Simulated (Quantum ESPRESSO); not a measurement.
# Bands by layer and vacuum level of the (110) face of CsCl-type AlCo (8-atom slab), part 2 of 2

Wanted: the bands by layer, the work function or ionisation potential, and valence spectra of the (110) face of CsCl-type AlCo (8-atom slab).

Quantum ESPRESSO 7.5; DFT, PBEsol, plane waves, ultrasoft GBRV pseudopotentials, scalar-relativistic.

So far, work function, upper face (eV): step 4 (planar potential and vacuum level) 4.96.

## Step 6: Bands by layer

The bands are solved at chosen points on the fixed potential, and their plane-wave coefficients give each state's share by layer.

bands.in reads:

```
&control
  calculation = 'bands'
  prefix = 'pes'
  outdir = './tmp'
  pseudo_dir = './pp'
  verbosity = 'high'
/
&system
  ibrav = 0
  nat = 8
  ntyp = 2
  ecutwfc = 40.0
  ecutrho = 200.0
  occupations = 'smearing'
  nbnd = 50
  smearing = 'fd'
  degauss = 0.00367
  nspin = 2
  starting_magnetization(2) = 0.118
/
&electrons
  conv_thr = 4.8e-08
  mixing_beta = 0.3
  electron_maxstep = 120
  mixing_mode = 'local-TF'
  diago_full_acc = .true.
/
ATOMIC_SPECIES
Al 26.9815 al_pbesol_v1.uspp.F.UPF
Co 58.9332 co_pbesol_v1.2.uspp.F.UPF
CELL_PARAMETERS angstrom
 2.819403250 0.000000000 0.000000000
 0.000000000 3.987239550 0.000000000
 0.000000000 0.000000000 21.980857160
ATOMIC_POSITIONS crystal
Al 1.000000000 0.000000000 0.641011410
Co 0.500000000 0.500000000 0.632334250
Al 1.000000000 0.500000000 0.545348980
Co 0.500000000 0.000000000 0.545348980
Al 1.000000000 0.000000000 0.454651020
Co 0.500000000 0.500000000 0.454651020
Al 1.000000000 0.500000000 0.358988590
Co 0.500000000 0.000000000 0.367665750
K_POINTS crystal
48
 0.50000000 0.00000000 0.00000000 1
 0.46428571 0.00000000 0.00000000 1
 0.42857143 0.00000000 0.00000000 1
 0.39285714 0.00000000 0.00000000 1
 0.35714286 0.00000000 0.00000000 1
 0.32142857 0.00000000 0.00000000 1
 ! [... 40 more points ...]
 0.50000000 0.10000000 0.00000000 1
 0.50000000 0.05000000 0.00000000 1
```

Run with:

```sh
$ OMP_NUM_THREADS=1 mpirun -n 4 pw.x -nk 4 -in bands.in > bands.out
```

Run time: 1.9 min. Hardware: 4 MPI ranks of Arm Neoverse V1, shared host; 7.7 min of CPU time.

A(k,E), total, spin up over k along the path and E. Zero: Fermi level.

Ten even steps from '0' (0.1 eV⁻¹) to '9' (10.8 eV⁻¹), each cell a mean:
```
121111011000000000211234331110
012120000000001122000000000000
101211000000011110000000000011
112210100001011112222100000211
221110001111222211000120012222
221011100011100001122223454333
442333322222233333211123444444
455445689999876655422355554444
445778887777777767789988765444
445665445555556677887655555544
553233322234455555656543344445
112345565543221111343134421111
122444333321111222102332223221
333210000110111100002221221233
122100000011110000021012123211
211010000001111002200022321222
111001100000001221001212222111
110100001111010000012121111111
100010000000110000210200001122
000001000001101122101000000000
000000011110001100020000000000
000000000000011001200000000000
```
Columns: k along the path (Å⁻¹) from 0 to 3.80; rows upwards: E (eV) from -7.7 to 3.28.

A(k,E), total, spin dn over k along the path and E. Zero: Fermi level.

Values in eV⁻¹, 12 rows by 16 columns, each cell a mean:
```
1.7 1.6 1.7 0.7 1.2 0.6 0.7 0.8 0.8 1.7 0.9 1.7 3.0 2.3 1.1 0.8
1.3 2.2 1.3 0.8 0.3 0.8 0.7 1.5 1.7 1.2 1.6 0.8 0.4 0.4 0.9 1.9
3.1 1.9 1.5 0.8 1.1 1.2 1.9 1.9 2.0 1.6 1.1 1.9 1.8 2.3 3.5 2.9
4.2 3.2 3.2 3.7 3.2 3.2 3.6 4.0 3.7 2.8 2.3 2.4 4.2 4.9 4.4 4.4
4.8 6.4 7.1 8.4 9.3 9.3 8.6 7.7 7.6 7.6 7.6 8.5 7.8 6.7 5.2 4.6
5.4 5.1 4.9 4.1 3.9 4.6 5.4 5.9 6.3 7.3 7.3 6.3 5.0 5.1 5.3 5.4
1.9 3.0 5.0 5.7 5.5 3.8 2.4 2.0 2.1 2.6 3.1 3.0 3.8 3.1 2.3 1.9
3.2 3.1 1.1 0.6 0.9 1.7 1.3 1.3 1.1 0.6 1.6 2.4 2.1 2.2 2.7 3.1
2.0 1.3 1.0 0.5 0.3 0.5 1.5 1.1 1.4 1.8 0.9 1.3 2.7 3.0 2.2 2.1
1.5 0.8 0.5 0.7 0.9 1.0 0.9 1.2 0.9 0.5 1.6 1.9 1.8 1.8 2.1 1.6
1.1 0.6 0.7 0.7 0.3 0.5 1.4 1.2 1.6 1.8 1.4 1.1 0.2 0.2 0.8 1.5
0.4 0.7 0.4 0.4 0.8 0.7 0.3 1.3 0.6 1.4 1.2 0.1 0.1 0.1 0.1 0.1
```
Columns: k along the path (Å⁻¹) from 0 to 3.80; rows upwards: E (eV) from -7.7 to 3.28.

A(k,E), top over k along the path and E. Zero: Fermi level.

Ten even steps from '0' (0.0 eV⁻¹) to '9' (8.2 eV⁻¹), each cell a mean:
```
020110011000000000211234431100
011010000000001122000001000000
101101000000011210000000000011
111100100000011112222100000111
221110001100111111000110012222
111011100001000001112222233222
332323322222233332211123333333
344334689999766554322344543333
334556665556666566778887654333
335554444444333445666544445543
543233322233444444445533233345
111234444422211111232123321111
112322222111001122101222112211
222100000010111100001110111222
111000000001000000010001112111
110000000001100001100022321111
101000000000001210001211111111
100000000000010000012010000100
000000000000010000210100000011
000000000000101122100000000000
000000011110001100010000000000
000000000000010000100000000000
```
Columns: k along the path (Å⁻¹) from 0 to 3.80; rows upwards: E (eV) from -7.7 to 3.28.

A(k,E), middle over k along the path and E. Zero: Fermi level.

Values in eV⁻¹, 12 rows by 16 columns, each cell a mean:
```
1.0 1.1 1.3 0.6 0.9 0.4 0.4 0.4 0.4 0.8 0.4 0.5 0.9 0.7 0.6 0.5
0.9 1.5 1.1 0.5 0.2 0.6 0.5 0.8 0.8 0.6 1.0 0.7 0.2 0.2 0.7 1.2
2.3 1.4 1.0 0.5 0.8 1.0 1.6 1.4 1.3 0.9 0.7 1.8 1.8 2.2 2.7 2.1
3.5 2.1 1.7 1.8 1.5 1.5 1.7 2.0 1.9 1.6 1.5 1.7 3.2 3.6 3.5 3.7
3.8 5.4 5.6 6.1 6.6 6.5 6.1 5.5 5.2 5.0 5.4 5.6 4.5 4.2 3.9 3.7
3.2 2.8 2.7 2.3 2.4 3.2 4.3 5.4 5.9 6.4 5.1 4.2 3.9 4.2 3.7 3.3
1.3 2.3 4.8 5.5 5.0 3.4 2.1 1.6 1.6 2.1 3.0 2.7 2.9 2.3 1.6 1.3
2.9 3.1 1.3 0.7 1.0 1.6 1.0 1.0 0.9 0.5 1.3 2.4 2.2 1.8 2.3 2.8
1.5 1.3 0.9 0.5 0.3 0.5 1.2 0.8 1.0 1.3 0.7 0.6 1.7 2.4 1.6 1.5
1.2 0.6 0.4 0.7 0.9 0.9 0.8 0.7 0.6 0.3 0.6 1.6 2.3 2.0 2.0 1.2
1.2 0.3 0.5 0.4 0.2 0.3 1.1 0.7 0.6 0.7 1.3 1.3 0.2 0.3 1.0 1.8
0.5 0.5 0.2 0.2 0.5 0.4 0.2 1.0 0.3 1.6 1.4 0.1 0.1 0.1 0.1 0.1
```
Columns: k along the path (Å⁻¹) from 0 to 3.80; rows upwards: E (eV) from -7.7 to 3.28.

Peaks of A(k,E) at the labelled points: for each region the eleven nearest the zero at most, each over 6 % of that point's highest, and the highest may be left out; weight and spread sum the levels within three half widths or 0.3 eV, so near peaks share levels. Peaks of the spectral function, the first 40 of 115 rows:

```csv
point,weight on,E (eV),A (1/eV),weight near the peak,rms spread of levels (eV)
X,total,-3.48,12.93,6,0.034
X,total,-2.8,5.699,2,0
X,total,-1.92,17.45,10,0.184
X,total,-1.46,11.21,6,0.196
X,total,-0.68,12.86,10,0.245
X,total,-0.24,8.636,12,0.33
X,total,0.08,13.61,8,0.154
X,total,0.78,8.152,6,0.18
X,total,1.02,6.812,6,0.18
X,total,1.72,5.315,2,0
X,total,2.22,5.026,2,0
X,top,-3.48,3.457,1.595,0.036
X,top,-2.8,1.922,0.691,0
X,top,-1.92,6.577,3.547,0.152
X,top,-1.46,3.385,2.139,0.209
X,top,-0.66,4.297,3.012,0.229
X,top,-0.24,2.752,3.905,0.335
X,top,0.08,3.91,2.403,0.161
X,top,0.82,2.574,1.774,0.15
X,top,1.04,2.561,1.774,0.15
X,top,1.72,1.484,0.516,0
X,top,2.22,2.031,0.849,0
X,middle,-4.24,2.462,1.439,0.201
X,middle,-3.48,6.016,2.811,0.03
X,middle,-2.8,1.855,0.617,0
X,middle,-1.94,4.4,1.803,0.016
X,middle,-1.46,4.444,1.722,0.061
X,middle,-0.82,4.819,3.322,0.147
X,middle,0.08,5.789,3.193,0.143
X,middle,0.62,4.639,2.453,0.15
X,middle,1.72,2.347,0.967,0
X,middle,2.2,0.97,0.301,0
Γ,total,-7.04,4.344,2,0
Γ,total,-5.3,4.429,2,0
Γ,total,-2.44,14.48,12,0.209
Γ,total,-1.32,13.66,10,0.175
Γ,total,-1.06,15.94,14,0.226
Γ,total,-0.8,19.71,20,0.25
Γ,total,-0.44,28.84,20,0.184
Γ,total,1.16,4.762,2,0
```

States with weight above 0.08 nearest the zero at Y of the zone, within the window kept, -7.9 to 3.4 eV (levels that the program groups as degenerate share a row):

```
E (eV)  weight, total  weight, top  weight, middle  spin
 -1.13           2.00         0.92            0.16  down
 -1.13           2.00         0.92            0.16    up
 -0.90           2.00         0.64            0.73  down
 -0.90           2.00         0.64            0.73    up
 -0.46           2.00         0.74            0.53  down
 -0.45           2.00         0.74            0.53    up
 -0.27           2.00         0.67            0.66  down
 -0.27           2.00         0.67            0.66    up
 -0.11           2.00         0.85            0.29  down
 -0.11           2.00         0.85            0.29    up
```

States with weight above 0.08 nearest the zero at S of the zone, within the window kept, -7.9 to 3.4 eV (levels that the program groups as degenerate share a row):

```
E (eV)  weight, total  weight, top  weight, middle  spin
 -0.77           2.00         0.85            0.30    up
 -0.77           2.00         0.85            0.29  down
 -0.76           2.00         0.69            0.61  down
 -0.76           2.00         0.70            0.61    up
 -0.23           2.00         0.64            0.73  down
 -0.23           2.00         0.64            0.73    up
  0.23           2.00         0.62            0.76    up
  0.23           2.00         0.62            0.76  down
  0.61           2.00         0.43            1.14  down
  0.61           2.00         0.43            1.14    up
```

## Step 7: Summary of results

| Property | Result |
| --- | --- |
| work function | 4.96 eV |
| Co 3d centre of the filled part above −10 eV, from the plotted curve, layer 1 | -1.38 eV |
| Co 3d centre of the filled part above −10 eV, from the plotted curve, layer 3 | -1.72 eV |

What this shows: The Fermi level of the (110) face of CsCl-type AlCo (8-atom slab) lies 4.96 eV below the vacuum. Only the strongest levels a point were stored, too few to count surface states. At 21.2 eV the valence spectrum has its highest listed peak within 10.8 eV at 0.9 eV (Co 3d). At 1486.7 eV the valence spectrum has its highest listed peak within 11.9 eV at 0.9 eV (Co 3d). The shell named is the one with most of the intensity, cross sections included, not always the one with most states there. In the main run, from 1486.7 eV towards hard X-rays the Co 4s share grows by 26 points, as its cross section falls more slowly with photon energy than those of the shells it gains on. The structure comes from a computed Materials Project entry, not from a measurement. Small or evenly spaced maxima in the DOS and spectra can be ripples of the k-mesh or the slab's few quantum-well levels. The slab's own atoms span 6.2 Å, so bulk bands appear as a few quantum-well levels, and states of the two faces can mix.

[Logs are printed without paths, hosts, clocks, repeated set-up lines and the standing remarks that a program may print on its own settings, such as how far it seeks lower states.]

[Hosts, paths, dates, database ids (printed as entryN), source tags and the programs' standing remarks are cut or masked in the printed files.]

[Maps of the electrostatic potential energy from the unnamed code leave out the sawtooth potential of an applied field or a dipole correction, so their vacuum need not be flat; work functions include it.]
